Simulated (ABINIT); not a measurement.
## Beyond one shot: MgO (P6_3/mmc)

How far does self-consistency move the gap of MgO (P6_3/mmc)?

Main program and level: ABINIT 10.8.3; LDA and many-body steps on it, plane waves.

### Step 1. The structure

It takes space group P6_3/mmc (No. 194, hexagonal). The conventional cell has a = 3.486 Å, b = 3.486 Å, c = 4.178 Å, α = 90.00°, β = 90.00°, γ = 120.00°. Nearest to Mg lie 5 O at 2.01 to 2.09 Å. O has 5 Mg at 2.01 to 2.09 Å nearest. Farther neighbours and most contacts between anions are not listed.

The cell and positions are those that the Materials Project relaxed with its own functionals (PBE, PBE+U or r2SCAN), kept fixed. This is not the form that MgO usually takes at ambient conditions.

### Step 2. Empty states on the mesh, 3×3×4 mesh, 49 bands

This step: ABINIT 10.8.3; DFT, LDA, plane waves, norm-conserving pseudopotentials.

The sums over transitions need many empty states on a uniform mesh; this step solves for them.

The input, run.abi:

```
acell 3*1.0 Angstrom
rprim 
  3.486377862706 0.000000000024 0.000000000000
  -1.743188931373 3.019291796283 0.000000000000
  0.000000000000 0.000000000000 4.178041220000
ntypat 2
znucl 12 8
natom 4
typat 1 1 2 2
xred 
  0.666666666667 0.333333333333 0.750000000000
  0.333333333333 0.666666666667 0.250000000000
  0.666666666667 0.333333333333 0.250000000000
  0.333333333333 0.666666666667 0.750000000000
pp_dirpath "pseudos"
pseudos "Mg.upf, O.upf"
ecut 38
ngkpt 3 3 4
nshiftk 1
shiftk 0 0 0
kptopt 1
chksymbreak 0
iscf -2
irdden 1
istwfk *1
nband 49
nbdbuf 4
tolwfr 1e-09
nstep 60
prtvol 0
indata_prefix "in"
outdata_prefix "out"
tmpdata_prefix "tmp"
```

On the command line:

```console
$ OMP_NUM_THREADS=1 mpirun -n 4 abinit run.abi > log
```

Numbers of over 12 decimals in the logs are rounded to 6 here.

The program printed:

```text
.Version 10.8.3 of ABINIT. v10.8.2 released Aug 2026.

 Symmetries : space group P6_3/m m c (#194); Bravais hP (primitive hexag.)
[... echo of the input left out ...]
== DATASET  1 ==================================================================
-   mpi_nproc: 4, omp_nthreads: 1 (-1 if OMP is not activated)

--- !DatasetInfo
iteration_state: {dtset: 1, }
dimensions: {natom: 4, nkpt: 9, mband: 49, nsppol: 1, nspinor: 1, nspden: 1, mpw: 3333, }
cutoff_energies: {ecut:  38.0, pawecutdg:  -1.0, }
[...]
1.02659    1.10891    1.12018    1.12018    1.32881    1.46208    1.46208    1.47682
   1.48008    1.48008    1.62583    1.64532    1.64532    1.67076    1.67076    1.67775
   1.71767
 prteigrs : prtvol=0 or 1, do not print more k-points.

== END DATASET(S) ==============================================================
================================================================================

 -outvars: echo values of variables after computation  --------
            nband          49
             nkpt           9
          spgroup         194
 [... the other variables as echoed above ...]

 Calculation completed.
```

Run time: 10 s. Hardware: 4 MPI ranks of Arm Neoverse V1, shared host; peak memory 0.27 GiB; 41 s of CPU time.

Numbers from this step:

```yaml
gap: 3.366 eV
k_of_the_valence_top: 0, 0, 0
k_of_the_conduction_bottom: 0, 0, 0
least_direct_gap: 3.366 eV
k_points_computed: 9
lowest_point_of_the_top_converged_band_above_the_valence_top: 36.07 eV
```

On this mesh the gap is 3.366 eV.

The density comes from a self-consistent run that is not shown.

### Step 3. Screening, 3×3×4 mesh, 45 bands, screening to 106.1 eV

The RPA dielectric matrix is built and inverted for each q.

This step: RPA screening on LDA, plane waves, norm-conserving pseudopotentials.

run.abi, as its differences from that of step 2:

```diff
@@ -22,10 +22,11 @@
 chksymbreak 0
-iscf -2
-irdden 1
 istwfk *1
-nband 49
-nbdbuf 4
-tolwfr 1e-09
-nstep 60
-prtvol 0
+occopt 1
+irdwfk 1
+optdriver 3
+nband 45
+ecuteps 3.9
+inclvkb 2
+awtr 1
+symchi 1
 indata_prefix "in"
```

The program printed:

```text
.Version 10.8.3 of ABINIT. v10.8.2 released Aug 2026.

 Symmetries : space group P6_3/m m c (#194); Bravais hP (primitive hexag.)
[... echo of the input left out ...]
== DATASET  1 ==================================================================
-   mpi_nproc: 4, omp_nthreads: 1 (-1 if OMP is not activated)

--- !DatasetInfo
iteration_state: {dtset: 1, }
dimensions: {natom: 4, nkpt: 9, mband: 45, nsppol: 1, nspinor: 1, nspden: 1, mpw: 3333, }
cutoff_energies: {ecut:  38.0, pawecutdg:  -1.0, }
electrons: {nelect:   3.20000000E+01, charge:   0.00000000E+00, occopt:   1.00000000E+00, tsmear:   1.00000000E-02, }

 SCREENING: Calculation of the susceptibility and dielectric matrices

 Based on a program developped by R.W. Godby, V. Olevano, G. Onida, and L. Reining.
 Incorporated in ABINIT by V. Olevano, G.-M. Rignanese, and M. Torrent.
.Using double precision arithmetic ; gwpc =  8

[... cell and pseudopotentials left out ...]
--------------------------------------------------------------------------------

 ==== K-mesh for the wavefunctions ====
 Number of points in the irreducible wedge :     9
[... list of points left out ...]
 Together with 24 symmetry operations and time-reversal symmetry
 yields    36 points in the full Brillouin Zone.

 ==== Q-mesh for the screening function ====
 Number of points in the irreducible wedge :     9
[... list of points left out ...]
 Together with 24 symmetry operations and time-reversal symmetry
 yields    36 points in the full Brillouin Zone.

 setmesh: FFT mesh size selected  =    24x   24x   30
          total number of points  =        17280

 vcoul_init : cutoff-mode = AUXILIARY_FUNCTION
 q-points for optical limit:   1
     1)      0.000010    0.000020    0.000030

- screening: taking advantage of time-reversal symmetry
- Maximum band index for partially occupied states nbvw = 16
- Remaining bands to be divided among processors   nbcw = 29
- Number of bands treated by each node ~7

 Number of electrons calculated from density =   32.0000; Expected =   32.0000
 average of density, n =  0.107820
 r_s =    1.3034
 omega_plasma =   31.6742 [eV]

 calculating chi0 at frequencies [eV] :
  1    0.000000E+00    0.000000E+00
  2    0.000000E+00    3.167424E+01

--------------------------------------------------------------------------------
  q-point number  1        q = ( 0.000000, 0.000000, 0.000000) [r.l.u.]
--------------------------------------------------------------------------------
[... chi0 elements left out ...]
 For q-point:  0.000010 0.000020 0.000030
  dielectric constant =   2.9814
  dielectric constant without local fields =   3.1878

  Average fulfillment of the sum rule on Im[epsilon] for q-point    1 :     26.77  [%]
[... wings left out ...]
  q-point number  2        q = ( 0.333333, 0.000000, 0.000000) [r.l.u.]
--------------------------------------------------------------------------------
[... chi0 elements left out ...]
  Average fulfillment of the sum rule on Im[epsilon] for q-point    2 :     36.00  [%]

 [... 7 further q-points ...]
```

Run time: 9.1 s. Hardware: 4 MPI ranks; peak memory 0.58 GiB; 36 s of CPU time.

This step gave:

```yaml
eps_infinity_with_local_fields_on_this_mesh_along_the_program_s_q_direction: 2.981
the_same_without_local_fields: 3.188
plasma_frequency: 31.67 eV
plane_waves_in_the_screening_matrix: 109
```

Local fields lower ε∞ by 6 %. On a Γ-centred mesh this coarse the value itself is usually too large, while a short band sum pulls it down.

### Step 4. G0W0

The self-energy is evaluated for the states that the input lists, and the levels follow from it, in one-shot runs by the linearised quasiparticle equation.

This step: G0W0 on LDA, plane waves, norm-conserving pseudopotentials.

run.abi, as its differences from that of step 3:

```diff
@@ -25,8 +25,15 @@
 irdwfk 1
-optdriver 3
+optdriver 4
 nband 45
+gwcalctyp 0
+ecutsigx 38
+symsigma 1
+nkptgw 1
+kptgw 
+  0.0000000000 0.0000000000 0.0000000000
+bdgw 
+  14 18
 ecuteps 3.9
-inclvkb 2
-awtr 1
-symchi 1
+irdscr 1
+ppmodel 1
 indata_prefix "in"
```

The program printed:

```text
.Version 10.8.3 of ABINIT. v10.8.2 released Aug 2026.

 Symmetries : space group P6_3/m m c (#194); Bravais hP (primitive hexag.)
[... echo of the input left out ...]
== DATASET  1 ==================================================================
-   mpi_nproc: 4, omp_nthreads: 1 (-1 if OMP is not activated)

--- !DatasetInfo
iteration_state: {dtset: 1, }
dimensions: {natom: 4, nkpt: 9, mband: 45, nsppol: 1, nspinor: 1, nspden: 1, mpw: 3333, }
cutoff_energies: {ecut:  38.0, pawecutdg:  -1.0, }
electrons: {nelect:   3.20000000E+01, charge:   0.00000000E+00, occopt:   1.00000000E+00, tsmear:   1.00000000E-02, }

 SIGMA: Calculation of the GW corrections

 Based on a program developped by R.W. Godby, V. Olevano, G. Onida, and L. Reining.
 Incorporated in ABINIT by V. Olevano, G.-M. Rignanese, and M. Torrent.
.Using double precision arithmetic ; gwpc =  8

[... cell and pseudopotentials left out ...]
--------------------------------------------------------------------------------

 ==== K-mesh for the wavefunctions ====
 Number of points in the irreducible wedge :     9
[... list of points left out ...]
 Together with 24 symmetry operations and time-reversal symmetry
 yields    36 points in the full Brillouin Zone.

 ==== Q-mesh for screening function ====
 Number of points in the irreducible wedge :     9
[... list of points left out ...]
 Together with 24 symmetry operations and time-reversal symmetry
 yields    36 points in the full Brillouin Zone.

 vcoul_init : cutoff-mode = AUXILIARY_FUNCTION
 q-points for optical limit:   1
     1)      0.000010    0.000020    0.000030
 setmesh: FFT mesh size selected  =    36x   36x   48
          total number of points  =        62208

 Number of electrons calculated from density =   32.0000; Expected =   32.0000
 average of density, n =  0.107820
 r_s =    1.3034
 omega_plasma =   31.6742 [eV]

 === KS Band Gaps ===
  >>>> For spin  1
   Minimum direct gap =   3.3664 [eV], located at k-point      :   0.0000  0.0000  0.0000
   Fundamental gap    =   3.3664 [eV], Top of valence bands at :   0.0000  0.0000  0.0000
                                       Bottom of conduction at :   0.0000  0.0000  0.0000
 SIGMA fundamental parameters:
 PLASMON POLE MODEL  1
 number of plane-waves for SigmaX                 3327
 number of plane-waves for SigmaC and W            109
 number of plane-waves for wavefunctions          3327
 number of bands                                    45
 number of independent spin polarizations            1
 number of spinorial components                      1
 number of k-points in IBZ                           9
 number of q-points in IBZ                           9
 number of symmetry operations                      24
 number of k-points in BZ                           36
 number of q-points in BZ                           36
 number of frequencies for dSigma/dE                 9
 frequency step for dSigma/dE [eV]                0.25
 number of omega for Sigma on real axis              0
 max omega for Sigma on real axis  [eV]           0.00
 zcut for avoiding poles [eV]                     0.10

 EPSILON^-1 parameters (SCR file):
 dimension of the eps^-1 matrix on file            109
 dimension of the eps^-1 matrix used               109
 number of plane-waves for wavefunctions          3327
 number of bands                                    45
 number of q-points in IBZ                           9
 number of frequencies                               2
 number of real frequencies                          1
 number of imag frequencies                          1

 matrix elements of self-energy operator (all in [eV])

 Perturbative Calculation

--- !SelfEnergy_ee
iteration_state: {dtset: 1, }
kpoint     : [   0.000,    0.000,    0.000, ]
spin       : 1
KS_gap     :    3.366
QP_gap     :    5.530
Delta_QP_KS:    2.163
data: !SigmaeeData |
     Band     E0 <VxcDFT>   SigX SigC(E0)      Z dSigC/dE  Sig(E)    E-E0       E
       14   2.123 -18.920 -24.451   4.477   0.800  -0.249 -19.763  -0.843   1.280
       15   2.123 -18.920 -24.451   4.477   0.800  -0.249 -19.763  -0.843   1.280
       16   2.920 -19.927 -25.206   4.413   0.804  -0.244 -20.623  -0.696   2.224
       17   6.286 -11.373  -6.894  -2.773   0.859  -0.164  -9.907   1.467   7.753
       18  12.186 -10.863  -5.032  -3.418   0.865  -0.156  -8.776   2.086  14.273

== END DATASET(S) ==============================================================
================================================================================

 -outvars: echo values of variables after computation  --------
           etotal      0.0000000000E+00
            nband          45
             nkpt           9
          spgroup         194
 [... the other variables as echoed above ...]

 Calculation completed.
```

Run time: 2.7 s. Hardware: 4 MPI ranks; peak memory 0.15 GiB; 10 s of CPU time.

Numbers from this step:

| Property | Result |
| --- | --- |
| G0W0 gap on the points computed | 5.529 eV |
| starting gap on the mesh | 3.366 eV |
| k of the valence top | 0, 0, 0 |
| k of the conduction bottom | 0, 0, 0 |
| Z at the valence top | 0.804 |
| Z at the conduction bottom | 0.859 |
| least direct G0W0 gap on the computed points | 5.529 eV |

The gap on the mesh goes from 3.37 eV to 5.53 eV, a correction of +2.16 eV.

### Step 5. evGW0, cycle 1

This step: evGW0 on LDA, plane waves, norm-conserving pseudopotentials.

run.abi, as its differences from that of step 4:

```diff
@@ -27,10 +27,26 @@
 nband 45
-gwcalctyp 0
+gwcalctyp 10
 ecutsigx 38
 symsigma 1
-nkptgw 1
+nkptgw 9
 kptgw 
   0.0000000000 0.0000000000 0.0000000000
+  0.3333333333 0.0000000000 0.0000000000
+  0.3333333333 0.3333333333 0.0000000000
+  0.0000000000 0.0000000000 0.2500000000
+  0.3333333333 0.0000000000 0.2500000000
+  0.3333333333 0.3333333333 0.2500000000
+  0.0000000000 0.0000000000 0.5000000000
+  0.3333333333 0.0000000000 0.5000000000
+  0.3333333333 0.3333333333 0.5000000000
 bdgw 
-  14 18
+  11 32
+  11 32
+  11 32
+  11 32
+  11 32
+  11 32
+  11 32
+  11 32
+  11 32
 ecuteps 3.9
```

The program printed:

```text
.Version 10.8.3 of ABINIT. v10.8.2 released Aug 2026.

 Symmetries : space group P6_3/m m c (#194); Bravais hP (primitive hexag.)
[... echo of the input left out ...]
== DATASET  1 ==================================================================
-   mpi_nproc: 4, omp_nthreads: 1 (-1 if OMP is not activated)

--- !DatasetInfo
iteration_state: {dtset: 1, }
dimensions: {natom: 4, nkpt: 9, mband: 45, nsppol: 1, nspinor: 1, nspden: 1, mpw: 3333, }
cutoff_energies: {ecut:  38.0, pawecutdg:  -1.0, }
electrons: {nelect:   3.20000000E+01, charge:   0.00000000E+00, occopt:   1.00000000E+00, tsmear:   1.00000000E-02, }

 SIGMA: Calculation of the GW corrections

 Based on a program developped by R.W. Godby, V. Olevano, G. Onida, and L. Reining.
 Incorporated in ABINIT by V. Olevano, G.-M. Rignanese, and M. Torrent.
.Using double precision arithmetic ; gwpc =  8

[... cell and pseudopotentials left out ...]
--------------------------------------------------------------------------------

 ==== K-mesh for the wavefunctions ====
 Number of points in the irreducible wedge :     9
[... list of points left out ...]
 Together with 24 symmetry operations and time-reversal symmetry
 yields    36 points in the full Brillouin Zone.

 ==== Q-mesh for screening function ====
 Number of points in the irreducible wedge :     9
[... list of points left out ...]
 Together with 24 symmetry operations and time-reversal symmetry
 yields    36 points in the full Brillouin Zone.

 vcoul_init : cutoff-mode = AUXILIARY_FUNCTION
 q-points for optical limit:   1
     1)      0.000010    0.000020    0.000030
 setmesh: FFT mesh size selected  =    36x   36x   48
          total number of points  =        62208

 Number of electrons calculated from density =   32.0000; Expected =   32.0000
[...]
spin       : 1
KS_gap     :    7.883
QP_gap     :   10.556
Delta_QP_KS:    2.673
data: !SigmaeeData |
     Band     E_DFT   <VxcDFT>   E(N-1)  <Hhartree>   SigX  SigC[E(N-1)]    Z     dSigC/dE  Sig[E(N)]  DeltaE  E(N)_pert E(N)_diago
[...]
--- !SelfEnergy_ee
iteration_state: {dtset: 1, }
kpoint     : [   0.333,    0.333,    0.500, ]
spin       : 1
KS_gap     :    8.382
QP_gap     :   11.055
Delta_QP_KS:    2.672
data: !SigmaeeData |
     Band     E_DFT   <VxcDFT>   E(N-1)  <Hhartree>   SigX  SigC[E(N-1)]    Z     dSigC/dE  Sig[E(N)]  DeltaE  E(N)_pert E(N)_diago
[...]
31    28.932   -11.789    28.932    40.721    -3.987    -4.549     0.782    -0.278    -9.244     2.545    31.477    32.185
       32    28.932   -11.789    28.932    40.721    -3.987    -4.549     0.782    -0.278    -9.244     2.545    31.477    32.185

 New Fermi energy :        1.846166E-01 Ha ,    5.023675E+00 eV

 === QP Band Gaps ===
  >>>> For spin  1
   Minimum direct gap =   5.9391 [eV], located at k-point      :   0.0000  0.0000  0.0000
   Fundamental gap    =   5.9391 [eV], Top of valence bands at :   0.0000  0.0000  0.0000
                                       Bottom of conduction at :   0.0000  0.0000  0.0000

 writing QP data on file : out_QPS

 Convergence of QP corrections
 >>>>> For spin  1 <<<<<
.  kptgw no:  1; Maximum DeltaE = (   2.752   0.001) for band index: 22
.  kptgw no:  2; Maximum DeltaE = (   2.517  -0.000) for band index: 20
.  kptgw no:  3; Maximum DeltaE = (   2.663   0.000) for band index: 22
[...]
.  kptgw no:  8; Maximum DeltaE = (  -0.944  -0.000) for band index: 13
.  kptgw no:  9; Maximum DeltaE = (  -1.218  -0.000) for band index: 11

== END DATASET(S) ==============================================================
================================================================================

 -outvars: echo values of variables after computation  --------
           etotal      0.0000000000E+00
            nband          45
             nkpt           9
          spgroup         194
 [... the other variables as echoed above ...]

 Calculation completed.
```

Elapsed: 41 s, on 4 MPI ranks; peak memory 1.3 GiB; 2.7 min of CPU time.

This step gave:

```
quasiparticle gap on the mesh                         : 5.939 eV
gap of the density functional on the mesh             : 3.366 eV
k of the valence top                                  : 0, 0, 0
k of the conduction bottom                            : 0, 0, 0
Z at the valence top                                  : 0.804
Z at the conduction bottom                            : 0.859
least direct quasiparticle gap on the computed points : 5.939 eV
```

Against G0W0 in ABINIT (3×3×4 mesh, 45 bands, screening to 106.1 eV, Godby-Needs plasmon pole), the gap moves by +0.410 eV. This first cycle still uses the starting levels; it takes the full correction, at all points of the mesh, and its linearised value is 5.529 eV.

### Step 6. evGW0, cycle 2

The corrected levels of the last cycle go back in.

run.abi, as its differences from that of step 5:

```diff
@@ -54,2 +54,3 @@
 ppmodel 1
+irdqps 1
 indata_prefix "in"
```

The program printed:

```text
.Version 10.8.3 of ABINIT. v10.8.2 released Aug 2026.

 Symmetries : space group P6_3/m m c (#194); Bravais hP (primitive hexag.)
[... echo of the input left out ...]
== DATASET  1 ==================================================================
-   mpi_nproc: 4, omp_nthreads: 1 (-1 if OMP is not activated)

--- !DatasetInfo
iteration_state: {dtset: 1, }
dimensions: {natom: 4, nkpt: 9, mband: 45, nsppol: 1, nspinor: 1, nspden: 1, mpw: 3333, }
cutoff_energies: {ecut:  38.0, pawecutdg:  -1.0, }
[...]
.  kptgw no:  3; Maximum DeltaE = (  -0.102   0.000) for band index: 22
[...]
.  kptgw no:  8; Maximum DeltaE = (  -0.066  -0.000) for band index: 21
.  kptgw no:  9; Maximum DeltaE = (   0.116  -0.000) for band index: 11

== END DATASET(S) ==============================================================
================================================================================

 -outvars: echo values of variables after computation  --------
           etotal      0.0000000000E+00
            nband          45
             nkpt           9
          spgroup         194
 [... the other variables as echoed above ...]

 Calculation completed.
```

The job ended after 41 s (4 MPI ranks; peak memory 1.3 GiB; 2.7 min of CPU time).

Numbers from this step:

```
quasiparticle gap on the mesh                         : 5.881 eV
gap of the density functional on the mesh             : 3.366 eV
k of the valence top                                  : 0, 0, 0
k of the conduction bottom                            : 0, 0, 0
least direct quasiparticle gap on the computed points : 5.881 eV
```

Against the cycle before, the gap moves by −0.058 eV.

(Continued in part 2 of 3.)

[Paths, hosts, dates, memory and timing lines, banners, echoed tables and standing remarks are left out of the program output.]

[Logs are printed without paths, hosts, clocks, repeated set-up lines and the standing remarks that a program may print on its own settings, such as how far it seeks lower states.]

[Runs of the session that timed out or met a known fault of the program may be left out.]

[Hosts, paths, dates, database ids (printed as entryN), source tags and the programs' standing remarks are cut or masked in the printed files.]

[G0W0 gaps are taken among the corrected bands and points alone; a level outside them can change the order at an edge.]

[Where the unnamed code stands beside ABINIT at settings called matched, ABINIT's density can come from a denser mesh and the files from another edition; pairs whose starting gaps differed by over 0.03 eV were left out, so agreement reads better than it is.]
